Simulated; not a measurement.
# SnO2 (P4_2/mnm): V_O, q = +2, part 2 of 2

One charge state (+2) of a vacancy in SnO2 (P4_2/mnm), run in a cell of 24 host atoms with 1 O taken out.

Plane-wave PAW DFT, r2SCAN; relaxation and single points of a defect supercell at fixed charge in a uniform background.

So far: The starting structure; Relaxing the atoms, r2SCAN.

## 3. Single point

Level of this step: plane-wave PAW DFT, r2SCAN; single point of a charged defect supercell on the structure relaxed with r2SCAN; PAW set soft_1.

Defect states can disperse in a cell of this size, so the energy is taken again at a 2×2×2 shifted mesh, on the relaxed structure. This run also reports how far each state near the gap is spread.

The sampling is now a 2×2×2 shifted mesh.

Contents of qp2.point/input.yaml:

```yaml
crystal:
  checkpoint: "../qp2.relax.run"
  host: checkpoint
total_charge: 2
basis:
  ecutwfc: 500
  xc_grid: 2
hamiltonian:
  xc: r2scan
  pseudopotentials: { kind: paw, paw: { folder: soft_1 } }
kpoints:
  mp_grid: { grid: [2, 2, 2], shift: [0.5, 0.5, 0.5] }
scf:
  occupations: { method: fermi_dirac, width: 0.01 }
  max_iter: 80
output:
  forces: true
  eigenvalues: true
  charged_corrections:
    epsilon: [4.6, 4.6, 4.91]
    static_epsilon: [13.48, 13.48, 10.42]
    defect_position: [0.194057, 0.5, 0.5]
  eigenstates: { localisation: true }
  populations: true
  band_densities: [{ bands: [v1, v1] }, { bands: [c1, c1] }]
  write_density: true
  write_potential: true
  volumetric_format: npy
checkpoint:
  read: "../qp2.relax.run"
  write: "../qp2.point.run"
  compress: false
  write_wavefunctions: false
  write_every: 100000
```

Started as:

```bash
$ dft run input.yaml --threads 4 --pin off --max-ram 7536MiB --backend cpu --events-out ev --progress --plain --runs-dir out
```

Numbers of over 12 decimals in the logs are rounded to 6 here.

The program printed:

```text
[...]
crystal.checkpoint: the structure is that of <dir>, a `relax` run, at its step 9: its result, under r2scan at a charge of 2 e; 23 atoms read, 0 with a starting moment; crystal.structure_sha256 for this input is
[...]
Crystal: 23 atoms, lattice volume = 289.805 Å³
Basis set: ecut = 500 eV, 7367 PW (Γ), exchange–correlation on 100×100×96 points (8 copies of the dense FFT grid, shifted against one another)
Bands: 123, of which v1, the nominal top of the filled ones, is band 100 counted from 1 (99 counted from 0)
Symmetry: 1 space group operations
[...]
k-points: 4 of 8 (time reversal used)
[...]
Stability of the state it starts from, as read at its close in the unpolarized treatment: not read negative (Ritz values of 1 − χ₀K, real part plus size of imaginary part, from 0.96 to 1.3, by its mixing steps under no symmetry)
[...]
SCF iter   6: F=-56860.637450 eV  HF=-56860.637450 eV  |F-HF|=1.81e-8  |Δ(HF+E_count)|=   1.91e-8  Δρ=4.58e-6  dr2=4.54e-8  dr2_τ=2.73e-9  ethr=5.00e-11  ⟨swp⟩=9.0  Hψ=3666  notcnv=0
SCF 1 converged in 6 iterations: F = -56860.637450 eV  dr2 = 4.54e-8
[...]
SCF converged after 6 iterations
Free energy (F): -56860.637450 eV
[...]
Internal energy: -56860.637450 eV  (E = F + TS)
E sigma→0 (E₀):  -56860.637450 eV
Fermi energy:    9.757131 eV
[...]
--- Forces (eV/Å), atoms counted from 1 ---
  atom   1  Sn    -0.01356146     0.01037310     0.00770407
  atom   2  Sn    -0.01098927     0.01332273    -0.00146232
  [... 2 atoms left out ...]
  atom   5  O     -0.02813683    -0.01027257     0.00108898
  atom   6  O      0.01048243    -0.01982244    -0.03539999
  [... 1 atom left out ...]
  atom   8  O      0.02164488     0.04647801     0.02507680
  [... 4 atoms left out ...]
  atom  13  Sn     0.00686737    -0.00685980     0.00987954
  [... 2 atoms left out ...]
  atom  16  Sn     0.00107865    -0.00305748    -0.04498295
  atom  17  O      0.00550222    -0.03507497     0.00669304
  atom  18  O     -0.03184913     0.01085371    -0.01981516
  [... 1 atom left out ...]
  atom  20  O     -0.00976045    -0.02807834     0.00782147
  [... 1 atom left out ...]
  atom  22  O      0.00105221     0.00323108     0.01359321
  [... 1 atom left out ...]
  max |Σ_I F_I| component: 1.12e-3 eV/Å
[...]
F Makov-Payne    = n/a  (the rows are of the electrons' constant alone; dft place-levels tells what screens the charge)
[...]
--- Band table (eV) ---
[...]
[... further k-points left out ...]
--- Löwdin populations: 23 sites ---
  site symbol       q [e]
     0     Sn     12.0929
     1     Sn     12.0977
  [... 2 atoms left out ...]
     4      O      6.8161
     5      O      6.8111
  [... 1 atom left out ...]
     7      O      6.8102
  [... 4 atoms left out ...]
    12     Sn     12.0931
  [... 2 atoms left out ...]
    15     Sn     12.1336
    16      O      6.8166
    17      O      6.8114
  [... 1 atom left out ...]
    19      O      6.8107
  [... 1 atom left out ...]
    21      O      6.8104
  [... 1 atom left out ...]
  spilling = 0.004711 (of n_electrons = 200.000000)
--- Band densities, each state counted as filled ---
  window                                       electrons  max residual (eV)  cut levels
  bands: [v1, v1]                               2.000000             1.7e-9           0
  bands: [c1, c1]                               2.000000             1.9e-4           0
```

Wall time 13 s (4 threads of Arm Neoverse V1, shared host); peak memory 1.1 GiB.

Under r2SCAN at a 2×2×2 shifted mesh the largest force component on this structure is 0.05 eV/Å.

From eigenstates.tsv, first k-point; energies on the run's zero. The participation number counts the atoms that a state is spread over, of 23; bands count from 0.

```tsv
spin	band	energy (eV)	occupation	participation	largest share on	share
both	94	7.857	2.00	12.2	O5	0.13
both	95	7.938	2.00	11.8	O12	0.15
both	96	7.962	2.00	7.7	O23	0.22
both	97	8.001	2.00	5.8	O9	0.36
both	98	8.111	2.00	8.0	O21	0.26
both	99	8.413	2.00	6.9	O21	0.32
both	100	11.088	0.00	13.9	Sn1	0.14
both	101	12.864	0.00	14.8	Sn16	0.16
both	102	13.241	0.00	11.3	Sn13	0.22
both	103	13.714	0.00	17.4	Sn1	0.13
both	104	14.317	0.00	14.1	Sn4	0.17
```

Under r2SCAN at the first k-point of a 2×2×2 shifted mesh, the highest filled state is spread over 7 of 23 atoms, and the lowest empty one, 2.68 eV above it, is spread over 14 of 23 atoms.

Valence electrons by atom (Löwdin), nearest atoms first, with the excess over far atoms of the same element, which can also hold differences between inequivalent host sites (the log counts sites from 0):

```tsv
atom	distance from the centre (Å)	electrons	excess
Sn13	2.23	12.093	-0.001
Sn1	2.23	12.093	-0.002
Sn16	2.28	12.134	0.039
O22	2.42	6.810	-0.014
O8	2.81	6.810	-0.014
O20	2.82	6.811	-0.014
O17	2.84	6.817	-0.008
O5	2.85	6.816	-0.008
```

Smooth density of the highest filled band in the ac plane at fractional y = 0.500, through the centre, with atoms of Sn and O within 0.45 Å of it.

Ten steps, logarithmic in the rise over the least value, from '_' (-0.01 × 1e-2 Å⁻³) to '@' (2.52 × 1e-2 Å⁻³), each cell a mean:
```
..::==##**::__..--==--::::==%%@@**--::
....::==--::....::::::::::--++**==::..
::....::::........::----::::----::::::
--::..::::::::::::::------::::::::::--
==::::::::::::::::::------::....::::--
::::::::::::::::::..::--::::........::
....::::::::::::::....::::....::::::..
..............::..----::....--++==--::
..........____..::====--..__++####==::
............__..::--==--....==****--::
......::::::::::::::::::::..::----::..
::..::::::::::::::..::::::............
--::::::::::::::::::------::........::
==::::::::::::::::::------::..::::::--
::....::....::::::::----::::::::::::--
....::::::......::::::::::::====--::..
..::--++==::....------::::==##%%**--::
..::++%%##..__::====--..::==%%@@##==::
```
Columns run along a (6.7 Å), rows up along c (6.4 Å). Atoms in or near the plane, at fractional coordinates: Sn at (0.98, 0.23), Sn at (0.48, 0.00), O at (0.79, 0.00), O at (0.18, 0.00), Sn at (0.98, 0.77), Sn at (0.53, 0.50), O at (0.83, 0.50).

Smooth density of the lowest empty band in the ac plane at fractional y = 0.500, through the centre, with atoms of Sn and O within 0.45 Å of it.

Ten steps, logarithmic in the rise over the least value, from '0' (0.00 Å⁻³) to '9' (0.26 Å⁻³), each cell a mean:
```
1268632211121245411
3235422222221122212
4443322211111111122
3455432110111112222
0566543110011222332
5777654321222222344
6777655443444332224
6777666653444444762
5677666641224556993
5777666652334446982
6777665544444433543
6787654432333322234
3677543210112222343
1466432100011122222
4454322111111111122
4333322222211111122
2257632222221234311
1378622210121355411
```
Columns run along a (6.7 Å), rows up along c (6.4 Å). Atoms in or near the plane, at fractional coordinates: Sn at (0.98, 0.23), Sn at (0.48, 0.00), O at (0.79, 0.00), O at (0.18, 0.00), Sn at (0.98, 0.77), Sn at (0.53, 0.50), O at (0.83, 0.50).

Valence density in the ac plane at fractional y = 0.500, through the centre, with atoms of Sn and O within 0.45 Å of it. It is the smooth field of the valence electrons, not physical close to the nuclei.

Ten even steps from '0' (0 e/Å³) to '9' (12 e/Å³), each cell a mean:
```
0024310158510134200
0011100012100011100
3100000000000000014
8300000000000000048
7300000000000000038
3100000000000000013
0000000000100000000
0000000013530002210
0000000027961015520
0000000015741014420
0000000002210001100
1000000000000000001
5200000000000000025
8300000000000000049
6200000000000000026
2000000001000000012
0012200135300022100
0026410269610156200
```
Columns run along a (6.7 Å), rows up along c (6.4 Å). Atoms in or near the plane, at fractional coordinates: Sn at (0.98, 0.23), Sn at (0.48, 0.00), O at (0.79, 0.00), O at (0.18, 0.00), Sn at (0.98, 0.77), Sn at (0.53, 0.50), O at (0.83, 0.50).

From the caveats of place-levels on the r2SCAN run of this state at a 2×2×2 shifted mesh, each cut to its opening words:

- charge +2: it parts from the run at its places by a charge that spreads by about 1.5 Å along one vector (1.1 Å or more is wide), by its potential at epsilon [4.6, 4.6, [...]
- charge +2: its alignment with the host at atomic sites is doubtful: the mean over the far sites moves by -0.2053 eV from their farther parts to their nearer, more than [...]
- charge +2: the far atoms show a dipole or second moment of the defect's charge, for which the correction takes or leaves out 0.142 eV: further moments aren't read, and [...]

## 4. Outcome

| Property | Result |
| --- | --- |
| charge | +2 |
| total moment | none, the run has no spin polarisation |
| energy gained in the first finished relaxation of this state as set up | 2.16 eV, from the randomly displaced start |
| largest displacement from the ideal sites | 0.22 Å |
| atoms nearest to the centre | Sn 2.23, Sn 2.23, Sn 2.28, O 2.42, O 2.81, O 2.82, O 2.84, O 2.85, O 2.85, O 2.85, O 2.86, O 2.86 Å |
| highest filled state at the first k-point | spread over 7 of 23 atoms |
| lowest empty state at the first k-point | 2.68 eV above it, spread over 14 of 23 atoms |

**Reading.** At charge +2 the cell relaxes by 2.16 eV from its start (a figure that depends in part on that start) in its first finished relaxation; after the last one (r2SCAN) atoms stand up to 0.22 Å from the ideal sites; at the first k-point the highest filled state is spread over 7 of 23 atoms and the lowest empty one lies 2.68 eV above it. place-levels (r2SCAN) holds charge +2 at 0 μB, and puts (+2/+1) at 1.22 eV above the valence top, with a gap of 1.80 eV. The energy fell by 2.155 eV from the randomly displaced start; against the sites as typed, Sn16 ends farthest off, by 0.22 Å, once the mean shift is taken out. Against a neutral run at the same places, place-levels reads the difference in charge as wide (1.51 Å where it is widest against the cell, wide from 1.11 Å); the carrier so read can be that of either run. Limits: the images are only 6.4 Å apart; r2SCAN makes the gap too small and tends to spread out bound carriers; spin–orbit coupling, which can matter with heavy atoms, is left out.

[Logs are printed without paths, hosts, clocks, repeated set-up lines and the standing remarks that a program may print on its own settings, such as how far it seeks lower states.]

[Hosts, paths, dates, database ids (printed as entryN), source tags and the programs' standing remarks are cut or masked in the printed files.]

[A defect's name tells the site on which it was built; relaxed atoms can leave that site.]

[For some hosts the program warned that the k-mesh of the response run may be too coarse for force constants and the static dielectric constant; such warnings are not shown here.]
